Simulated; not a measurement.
## Tuning the hybrid under G0W0: HgC2S2N2 (C2/m)

Wanted: the sensitivity of G0W0 for HgC2S2N2 (C2/m) to the exact-exchange fraction.

Method: G0W0 on a series of starts, plane waves, PAW.

This is a report of a sequence of runs, with most program output left out.

In doubt: masses and optical values from hybrid runs of this build are listed as unsure, which bears on the screening that GW takes from such a start.

**1. The starting structure**

It takes space group C2/m (No. 12, monoclinic). Conventional cell: a = 10.878 Å, b = 4.042 Å, c = 6.435 Å, α = 90.00°, β = 95.28°, γ = 90.00°. Hg has 2 S at 2.43 Å nearest. Nearest to C lie 1 N at 1.18 Å and 1 S at 1.66 Å. Nearest to S lie 1 C at 1.66 Å and 1 Hg at 2.43 Å. Nearest to N lie 1 C at 1.18 Å. Farther neighbours and most contacts between anions are not listed.

As a file:

```
Hg C S N
1.0
     5.43900   -2.02100    0.00000
     5.43900    2.02100    0.00000
    -0.59217    0.00000    6.40770
Hg C S N
1 2 2 2
Direct
  0.00000 0.00000 0.00000
  0.26615 0.26615 0.22334
  0.73385 0.73385 0.77666
  0.13201 0.13201 0.32598
  0.86799 0.86799 0.67402
  0.36340 0.36340 0.15691
  0.63660 0.63660 0.84309
```

Geometry: measured cell, ions relaxed with PBE. The runs that relaxed it are not among those shown. Spin-orbit coupling is left out unless a step names it.

**2. Start PBE**

Now the one-shot GW correction: screening in the RPA, then the self-energy of the levels asked for. This step takes PAW set soft_1 files.

This step: G0W0 on PBE, plane waves, PAW; PAW set soft_1.

Input file input.yaml:

```yaml
crystal:
  lattice:
    - [5.439, -2.021, 0.0]
    - [5.439, 2.021, 0.0]
    - [-0.5921680587, 0.0, 6.4076955288]
  atoms:
    - { symbol: Hg, position: [0.0, 0.0, 0.0] }
    - { symbol: C, position: [0.2661513025, 0.2661513025, 0.2233405963] }
    - { symbol: C, position: [0.7338486975, 0.7338486975, 0.7766594037] }
    - { symbol: S, position: [0.1320101513, 0.1320101513, 0.3259806969] }
    - { symbol: S, position: [0.8679898487, 0.8679898487, 0.6740193031] }
    - { symbol: "N", position: [0.3633996325, 0.3633996325, 0.1569129335] }
    - { symbol: "N", position: [0.6366003675, 0.6366003675, 0.8430870665] }
kpoints:
  mp_grid: { grid: [4, 4, 2] }
hamiltonian:
  xc: pbe
  pseudopotentials: { kind: paw, paw: { folder: soft_1 } }
scf:
  occupations: { method: fixed }
gw:
  n_empty_bands: 587
  ecut_chi: 150.0
  qp_bands: [v2, c2]
  qp_kpoints: band_edges
  screening: { model: contour_deformation }
```

Started as:

```sh
$ dft run input.yaml --threads 2 --pin off --max-ram 92160MiB --backend cuda --events-out ev --progress --plain --runs-dir out --devices 1 --max-vram 13GiB
```

It took 34 s on 1 × NVIDIA H100 80GB HBM3 (shared by 6 runs) with 2 threads of AMD EPYC 7R13 (Zen 3), shared host; peak memory 2.2 GiB; 51 s of CPU time.

Numbers from this step:

```yaml
bands_summed: 612
rpa_eps_infinity_on_this_mesh_eigenvalues: 2.604, 3.234, 5.156
plane_waves_in_the_screening_matrix: 583
q_points_in_the_mesh: 32
g0w0_gap_on_the_mesh: 4.016 eV
k_of_the_valence_top: -0.5, -0.5, 0
k_of_the_conduction_bottom: 0, 0, 0
starting_gap_on_the_mesh: 2.210 eV
z_at_the_valence_top: 0.7531
z_at_the_conduction_bottom: 0.7898
least_direct_g0w0_gap_on_the_computed_points: 4.155 eV
```

The gap on the mesh goes from 2.21 eV to 4.02 eV, a correction of +1.81 eV. Between the two edge states, bare exchange in place of the xc potential would open the gap by 7.45 eV, and correlation takes back 5.65 eV.

**3. Start PBE with 10 % exact exchange**

The share of exact exchange in the start is moved, to follow start and result together. These starts are built on PBE, whatever the semilocal base run was.

This step: G0W0 on PBE with a share 0.1 of exact exchange, plane waves, PAW; PAW set soft_1.

Changes to input.yaml since step 2:

```diff
@@ -16,3 +16,3 @@
 hamiltonian:
-  xc: pbe
+  xc: { exchange: pbe, correlation: pbe, exx: { coeff: 0.1 } }
   pseudopotentials: { kind: paw, paw: { folder: soft_1 } }
```

It took 90 s on 1 × NVIDIA H100 80GB HBM3 (shared by 6 runs) with 2 threads; peak memory 2.6 GiB; 1.8 min of CPU time.

Numbers from this step:

```
bands summed                                 : 612
RPA ε∞ on this mesh (eigenvalues)            : 2.430, 2.988, 4.520
plane waves in the screening matrix          : 583
q-points in the mesh                         : 32
G0W0 gap on the mesh                         : 4.383 eV
k of the valence top                         : -0.5, -0.5, 0
k of the conduction bottom                   : 0, 0, 0
starting gap on the mesh                     : 2.951 eV
Z at the valence top                         : 0.7770
Z at the conduction bottom                   : 0.8108
least direct G0W0 gap on the computed points : 4.531 eV
```

Against the run with 4×4×2 mesh, 587 empty bands, screening to 150 eV, PAW set soft_1 files on PBE, the gap moves by +0.37 eV, while the start moved by +0.74 eV.

**4. Start PBE with 35 % exact exchange**

This step: G0W0 on PBE with a share 0.35 of exact exchange, plane waves, PAW; PAW set soft_1.

Changes to input.yaml since step 3:

```diff
@@ -16,3 +16,3 @@
 hamiltonian:
-  xc: { exchange: pbe, correlation: pbe, exx: { coeff: 0.1 } }
+  xc: { exchange: pbe, correlation: pbe, exx: { coeff: 0.35 } }
   pseudopotentials: { kind: paw, paw: { folder: soft_1 } }
```

Elapsed: 2.1 min, on 1 × NVIDIA H100 80GB HBM3 (shared by 6 runs) with 2 threads; peak memory 2.5 GiB; 2.8 min of CPU time.

This step gave:

```
bands summed                                 : 612
RPA ε∞ on this mesh (eigenvalues)            : 2.141, 2.559, 3.512
plane waves in the screening matrix          : 583
G0W0 gap on the mesh                         : 5.146 eV
k of the valence top                         : -0.5, -0.5, 0
k of the conduction bottom                   : 0, 0, 0
starting gap on the mesh                     : 4.886 eV
least direct G0W0 gap on the computed points : 5.305 eV
```

Against the run with 4×4×2 mesh, 587 empty bands, screening to 150 eV, PAW set soft_1 files on PBE with 10 % exact exchange, the gap moves by +0.76 eV, while the start moved by +1.93 eV.

**5. Start PBE with 40 % exact exchange**

This step: G0W0 on PBE with a share 0.4 of exact exchange, plane waves, PAW; PAW set soft_1.

Changes to input.yaml since step 4:

```diff
@@ -16,3 +16,3 @@
 hamiltonian:
-  xc: { exchange: pbe, correlation: pbe, exx: { coeff: 0.35 } }
+  xc: { exchange: pbe, correlation: pbe, exx: { coeff: 0.4 } }
   pseudopotentials: { kind: paw, paw: { folder: soft_1 } }
```

Run time: 2.2 min. Hardware: 1 × NVIDIA H100 80GB HBM3 (shared by 6 runs) with 2 threads; peak memory 2.5 GiB.

Numbers from this step:

```yaml
bands_summed: 612
rpa_eps_infinity_on_this_mesh_eigenvalues: 2.098, 2.494, 3.371
plane_waves_in_the_screening_matrix: 583
g0w0_gap_on_the_mesh: 5.279 eV
k_of_the_valence_top: -0.5, -0.5, 0
k_of_the_conduction_bottom: 0, 0, 0
starting_gap_on_the_mesh: 5.285 eV
least_direct_g0w0_gap_on_the_computed_points: 5.440 eV
```

Against the run with 4×4×2 mesh, 587 empty bands, screening to 150 eV, PAW set soft_1 files on PBE with 35 % exact exchange, the gap moves by +0.13 eV, while the start moved by +0.40 eV.

**6. Start PBE with 60 % exact exchange**

This step: G0W0 on PBE with a share 0.6 of exact exchange, plane waves, PAW; PAW set soft_1.

Changes to input.yaml since step 5:

```diff
@@ -16,3 +16,3 @@
 hamiltonian:
-  xc: { exchange: pbe, correlation: pbe, exx: { coeff: 0.4 } }
+  xc: { exchange: pbe, correlation: pbe, exx: { coeff: 0.6 } }
   pseudopotentials: { kind: paw, paw: { folder: soft_1 } }
```

Wall time 1.7 min (1 × NVIDIA H100 80GB HBM3 (shared by 6 runs) with 2 threads); peak memory 2.5 GiB; 2.1 min of CPU time.

This step gave:

| Quantity | Value |
| --- | --- |
| bands summed | 612 |
| RPA ε∞ on this mesh (eigenvalues) | 1.957, 2.276, 2.927 |
| plane waves in the screening matrix | 583 |
| G0W0 gap on the mesh | 5.762 eV |
| k of the valence top | -0.5, -0.5, 0 |
| k of the conduction bottom | 0, 0, 0 |
| starting gap on the mesh | 6.915 eV |
| least direct G0W0 gap on the computed points | 5.929 eV |

Against the run with 4×4×2 mesh, 587 empty bands, screening to 150 eV, PAW set soft_1 files on PBE with 40 % exact exchange, the gap moves by +0.48 eV, while the start moved by +1.63 eV.

**7. Start PBE with 75 % exact exchange**

This step: G0W0 on PBE with a share 0.75 of exact exchange, plane waves, PAW; PAW set soft_1.

Changes to input.yaml since step 6:

```diff
@@ -16,3 +16,3 @@
 hamiltonian:
-  xc: { exchange: pbe, correlation: pbe, exx: { coeff: 0.6 } }
+  xc: { exchange: pbe, correlation: pbe, exx: { coeff: 0.75 } }
   pseudopotentials: { kind: paw, paw: { folder: soft_1 } }
```

The job ended after 1.9 min (1 × NVIDIA H100 80GB HBM3 (shared by 6 runs) with 2 threads; peak memory 2.5 GiB; 2.1 min of CPU time).

Numbers from this step:

```
bands summed                                 : 612
RPA ε∞ on this mesh (eigenvalues)            : 1.875, 2.147, 2.684
plane waves in the screening matrix          : 583
G0W0 gap on the mesh                         : 6.084 eV
k of the valence top                         : -0.5, -0.5, 0
k of the conduction bottom                   : 0, 0, 0
starting gap on the mesh                     : 8.168 eV
least direct G0W0 gap on the computed points : 6.254 eV
```

Against the run with 4×4×2 mesh, 587 empty bands, screening to 150 eV, PAW set soft_1 files on PBE with 60 % exact exchange, the gap moves by +0.32 eV, while the start moved by +1.25 eV.

**8. Start Hartree-Fock**

This step: G0W0 on Hartree-Fock, plane waves, PAW; PAW set soft_1.

Changes to input.yaml since step 7:

```diff
@@ -16,3 +16,3 @@
 hamiltonian:
-  xc: { exchange: pbe, correlation: pbe, exx: { coeff: 0.75 } }
+  xc: hf
   pseudopotentials: { kind: paw, paw: { folder: soft_1 } }
```

Elapsed: 1.9 min, on 1 × NVIDIA H100 80GB HBM3 (shared by 6 runs) with 2 threads; peak memory 2.5 GiB; 2.3 min of CPU time.

This step gave:

```
bands summed                                 : 612
RPA ε∞ on this mesh (eigenvalues)            : 1.773, 1.987, 2.386
plane waves in the screening matrix          : 583
G0W0 gap on the mesh                         : 6.477 eV
k of the valence top                         : -0.5, -0.5, 0
k of the conduction bottom                   : 0, 0, 0
starting gap on the mesh                     : 10.29 eV
least direct G0W0 gap on the computed points : 6.650 eV
```

Against the run with 4×4×2 mesh, 587 empty bands, screening to 150 eV, PAW set soft_1 files on PBE with 75 % exact exchange, the gap moves by +0.39 eV, while the start moved by +2.12 eV.

**9. The series**

All with 4×4×2 mesh, 587 empty bands, screening to 150 eV, PAW set soft_1 files. The hybrids mix exact exchange into PBE; the row at zero is PBE, and that at one is Hartree-Fock, without correlation. Times are wall times on 1 × NVIDIA H100 80GB HBM3 (shared by 6 runs) with 2 threads of AMD EPYC 7R13 (Zen 3), shared host, good to a factor of about two.

```
exact-exchange fraction  starting gap (eV)  G0W0 gap (eV)  shift (eV)  mean RPA ε∞     time
                      0               2.21           4.02       +1.81         3.66     34 s
                    0.1               2.95           4.38       +1.43         3.31     90 s
                   0.35               4.89           5.15       +0.26         2.74  2.1 min
                    0.4               5.29           5.28       −0.01         2.65  2.2 min
                    0.6               6.92           5.76       −1.15         2.39  1.7 min
                   0.75               8.17           6.08       −2.08         2.24  1.9 min
                      1              10.29           6.48       −3.81         2.05  1.9 min
```

How the two edges are built up, in eV (the quasiparticle level is the starting level plus Σx plus Σc less Vxc):

| run | edge | start | Σx | Σc | Vxc | Z | QP |
| --- | --- | --- | --- | --- | --- | --- | --- |
| PBE | valence top | 3.10 | -19.78 | 2.03 | -16.66 | 0.75 | 2.00 |
| PBE | conduction bottom | 5.31 | -10.94 | -3.62 | -15.27 | 0.79 | 6.02 |
| Hartree-Fock | valence top | -0.23 | -19.52 | 1.07 | -19.50 | 0.89 | 0.82 |
| Hartree-Fock | conduction bottom | 10.05 | -8.80 | -2.78 | -8.82 | 0.91 | 7.30 |

For a hybrid start, Vxc holds its share of exact exchange.

**10. Results**

| Property | Result |
| --- | --- |
| PBE | start 2.21 eV, G0W0 4.02 eV |
| PBE with 10 % exact exchange | start 2.95 eV, G0W0 4.38 eV |
| PBE with 35 % exact exchange | start 4.89 eV, G0W0 5.15 eV |
| PBE with 40 % exact exchange | start 5.29 eV, G0W0 5.28 eV |
| PBE with 60 % exact exchange | start 6.92 eV, G0W0 5.76 eV |
| PBE with 75 % exact exchange | start 8.17 eV, G0W0 6.08 eV |
| Hartree-Fock | start 10.29 eV, G0W0 6.48 eV |
| known limits | not at the basis limit; d shell near the gap, gap tends to lie low; no spin-orbit coupling; coarse k mesh |

In words: From 0 to 1 the starting gap changes by +8.08 eV and the G0W0 gap by +2.46 eV, while the mean ε∞ goes from 3.66 to 2.05. The correction changes sign near 0.40, where start and G0W0 agree at about 5.28 eV; one over ε∞ there is 0.38. Bands and cutoff are finite, so the gap is not at the basis limit. The miss can reach some tenths of an eV and take either sign; the mesh is an error of its own. The 4×4×2 mesh is coarse for this cell (its supercell is 13 Å along the shortest edge). The RPA ε∞ on it, from the PBE start, is 2.60, 3.23 and 5.16; such meshes misread the long-range screening, most where the gap is narrow. The program warns that the mesh is coarse for exact exchange, which bears on the hybrid start's gap. A d shell, filled or nearly so, lies near the gap. One-shot GW converges very slowly in bands there, not always from below, and on a semilocal start the gap tends to come out low; starts rich in exact exchange can overshoot instead. The many-body steps are scalar-relativistic: spin-orbit coupling is not in them.

[Paths, hosts, dates, memory and timing lines, banners, echoed tables and standing remarks are left out of the program output.]

[Logs are printed without paths, hosts, clocks, repeated set-up lines and the standing remarks that a program may print on its own settings, such as how far it seeks lower states.]

[Runs of the session that timed out or met a known fault of the program may be left out.]

[Cells called generated may have been cut or substituted from an entry of the Crystallography Open Database or the Materials Project.]

[Hosts, paths, dates, database ids (printed as entryN), source tags and the programs' standing remarks are cut or masked in the printed files.]
